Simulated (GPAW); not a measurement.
# Cost against accuracy in the optics of CrPbO3, part 2 of 2

How far do the settings move the optical read-outs of CrPbO3?

GPAW 26.7.0; DFT, LDA, plane-wave PAW (GPAW data sets), scalar-relativistic, RPA, optical limit.

So far. Step 6 (Local-field cutoff, 100 eV): The centre of weight of the strongest loss peak goes from 10.9 to 10.8 eV, at about the same cost with the bands' step included (this step alone took 17 s, against 14 s). Step 7 (Tetrahedron sum): The centre of weight of the strongest loss peak stays at 10.9 eV, at about the same cost with the bands' step included (this step alone took 21 s, against 14 s).

### 8. Coarser mesh, 6×6×6

The spectrum is a sum over the zone, so the mesh is the first thing to converge.

This step: DFT, LDA, plane-wave PAW (GPAW data sets), scalar-relativistic, bands at fixed density (GPAW 26.7.0).

File nscf.py:

```python
from ase.dft.bandgap import bandgap
from gpaw import GPAW, FermiDirac

calc = GPAW('gs.gpw').fixed_density(kpts={'size': (6, 6, 6), 'gamma': True}, nbands=47, convergence={'bands': 41},
                                    occupations=FermiDirac(0.05), txt='nscf.txt')
print('gap (eV)', bandgap(calc, output=None)[0])
print('direct gap (eV)', bandgap(calc, direct=True, output=None)[0])
print('top band over the Fermi level (eV)', min(calc.get_eigenvalues(kpt=k)[40] for k in range(len(calc.get_ibz_k_points()))) - calc.get_fermi_level())
calc.write('full.gpw', mode='all')
```

Run with:

```
OMP_NUM_THREADS=1 python nscf.py
```

Numbers of over 12 decimals in the logs are rounded to 6 here.

Output:

```text
Diagonalizing LCAO Hamiltonian
Converting LCAO to pw mode
convergence criteria:
- Maximum integral of absolute [eigenst]ate change: 4e-08 eV^2 / valence electron
maximum number of iterations: 150

SCF iterations
|iter     |      energy | eigst |  dens |  magmom |
|iter:   1||             | +2.90 |       |  +1.9968|
|iter:   2||             | +1.85 |       |  +1.9968|
|iter:   3||             | +1.63 |       |  +1.9968|
[...]
|iter:  12||             | -6.64 |       |  +1.9968|
|iter:  13||             | -7.25 |       |  +1.9968|
|iter:  14||             | -7.73c|       |  +1.9968|
SCF steps: 14
  __  _  _
 | _ |_)|_||  |
 |__||  | ||/\| - 26.7.0

Versions:
  Python: 3.12.14
  ASE:    3.29.0
  Numpy:  2.5.5
  Scipy:  1.18.1
  Libxc:  7.0.0

Input parameters:
  mode=PW(ecut=400.0),
  convergence={'bands': 41},
  gpts=array([20, 20, 20]),
  kpts=MonkhorstPack(size=(6, 6, 6), gamma=True),
  maxiter=150,
  nbands=47,
  occupations=Occupations(name='fermi-dirac', width=0.05, fixmagmom=False),
  parallel={},
  xc=XC(name='LDA')

--- standard output ---
gap (eV) 0.0
direct gap (eV) 0.0
top band over the Fermi level (eV) 18.796124
```

Wall time 36 s (1 thread of Arm Neoverse V2, shared host); peak memory 0.2 GiB.

### 9. Dielectric function on the coarser mesh, 6×6×6

This step: DFT, LDA, plane-wave PAW (GPAW data sets), scalar-relativistic, RPA, optical limit (GPAW 26.7.0).

File df.py:

```python
from gpaw.response.df import DielectricFunction

df = DielectricFunction('full.gpw', frequencies={'type': 'nonlinear', 'domega0': 0.03, 'omega2': 8},
                        ecut=80,
                        eta=0.1,
                        nbands=41,
                        rate=0.2,
                        txt='df.txt')
for direction in ['x']:
    df.get_dielectric_function(xc='RPA', direction=direction, filename=f'df_{direction}.csv')
```

Run with:

```
OMP_NUM_THREADS=1 python df.py
```

Output:

```text
Using integrator: PointIntegrator
NonLinearFrequencyDescriptor(from 0.000 to 39.955 eV, 435 points)
Nonperiodic BCs:  [False False False]
Using integrator: PointIntegrator
NonLinearFrequencyDescriptor(from 0.000 to 39.955 eV, 435 points)
Nonperiodic BCs:  [False False False]
Using integrator: PointIntegrator

Calculating chi0 body with:
    Ground state adapter containing:
    Number of spins: 2
    Number of kpoints: 216
    Number of irreducible kpoints: 20
    Number of completely occupied states: 18
    Number of partially occupied states: 23

[...]
Integral kind: spectral function wings

Calculating drude chi0 with:
    Number of frequency points:435
    Plasma frequency decay rate: 0.2 eV

    Ground state adapter containing:
    Number of spins: 2
    Number of kpoints: 216
    Number of irreducible kpoints: 20
    Number of completely occupied states: 18
    Number of partially occupied states: 23

Symmetries of q_c:
    Direct symmetries (Uq -> q): 48
    Indirect symmetries (TUq -> q): 0
In total 48 allowed symmetries.

20 groups of equivalent kpoints. 90.740741% reduction.

Integral kind: intraband
Plasma frequency:
[[2.2-0.j 0. +0.j 0. +0.j]
 [0. +0.j 2.2-0.j 0. +0.j]
 [0. +0.j 0. +0.j 2.2-0.j]]
```

It took 9.4 s on 1 thread; peak memory 0.45 GiB.

Numbers from this step:

| Item | Value |
| --- | --- |
| centre of weight of the strongest loss peak in the window | 10.88 eV |

The sum runs over mesh points 0.27 Å⁻¹ apart with no interpolation, so peaks are partly noise of the mesh, and the Drude plasma energy, a sum over the Fermi surface, isn't converged.

The Im ε has structure finer than the step of the table below, so its rows give means over 0.5 eV, whole bins alone (the curve runs from 0.619 to 15.0 eV). Peaks (eV: height): base run 2.78: 9.30, 3.26: 9.82, 5.27: 8.33, 6.02: 7.40, 7.55: 7.01, 8.45: 6.19, 9.02: 5.43; dielectric function on the coarser mesh, 6×6×6 1.42: 6.53, 2.02: 7.07, 3.18: 11.2, 4.07: 9.32, 4.93: 9.27, 6.49: 8.48, 8.89: 6.59.

The runs together. The Im ε by photon energy; means over each step:

```tsv
photon energy (eV)	base run	dielectric function on the coarser mesh, 6×6×6
1.0	6.45	6.33
1.5	4.83	5.11
2.0	4.71	5.94
2.5	5.97	4.86
3.0	8.64	9.75
3.5	7.63	7.57
4.0	7.01	7.47
4.5	6.20	5.23
5.0	6.88	7.96
5.5	7.70	7.07
6.0	6.81	5.92
6.5	6.68	7.20
7.0	5.61	5.87
7.5	6.32	6.16
8.0	5.50	5.83
8.5	5.28	4.76
9.0	4.35	4.59
9.5	2.67	2.65
10.0	1.74	1.71
10.5	1.39	1.49
11.0	1.48	1.42
11.5	1.41	1.41
12.0	1.71	1.76
12.5	1.79	1.84
13.0	2.22	2.00
13.5	3.12	3.32
14.0	3.41	3.62
14.5	3.24	3.03
```

The centre of weight of the strongest loss peak stays at 10.9 eV, in 59 % of the base run's time with the bands' step included (this step alone took 9.4 s, against 14 s).

### 10. Outcome

| Quantity | Value |
| --- | --- |
| centre of weight of the strongest loss peak in the window, first axis | 10.9 eV |

**Reading.** The centre of weight of the loss peak changes by under 1 % in “local-field cutoff, 100 eV”, “tetrahedron sum” and “dielectric function on the coarser mesh, 6×6×6”. The carriers' damping of 0.2 eV is typed, not computed; it shapes the response at the lowest energies. Spin-orbit coupling is left out although heavy atoms are present. The magnetic state comes from one start and need not be the lowest. In this version of GPAW the matrix elements of the optical limit are incomplete, which can lower ε − 1 by up to a tenth where first-row anions or d states rule, and shift it by more in d metals. GPAW's carrier term has the form −ωp²/(ω + i·rate)², which damps like twice the rate and fails at low energy, so the curves leave the lowest energies out. In the base run the sum runs over mesh points 0.20 Å⁻¹ apart with no interpolation, so peaks are partly noise of the mesh, and the Drude plasma energy, a sum over the Fermi surface, isn't converged.

[Machine, clock and banner lines and Python warnings are left out of the logs.]

[Logs are printed without paths, hosts, clocks, repeated set-up lines and the standing remarks that a program may print on its own settings, such as how far it seeks lower states.]

[Hosts, paths, dates, database ids (printed as entryN), source tags and the programs' standing remarks are cut or masked in the printed files.]
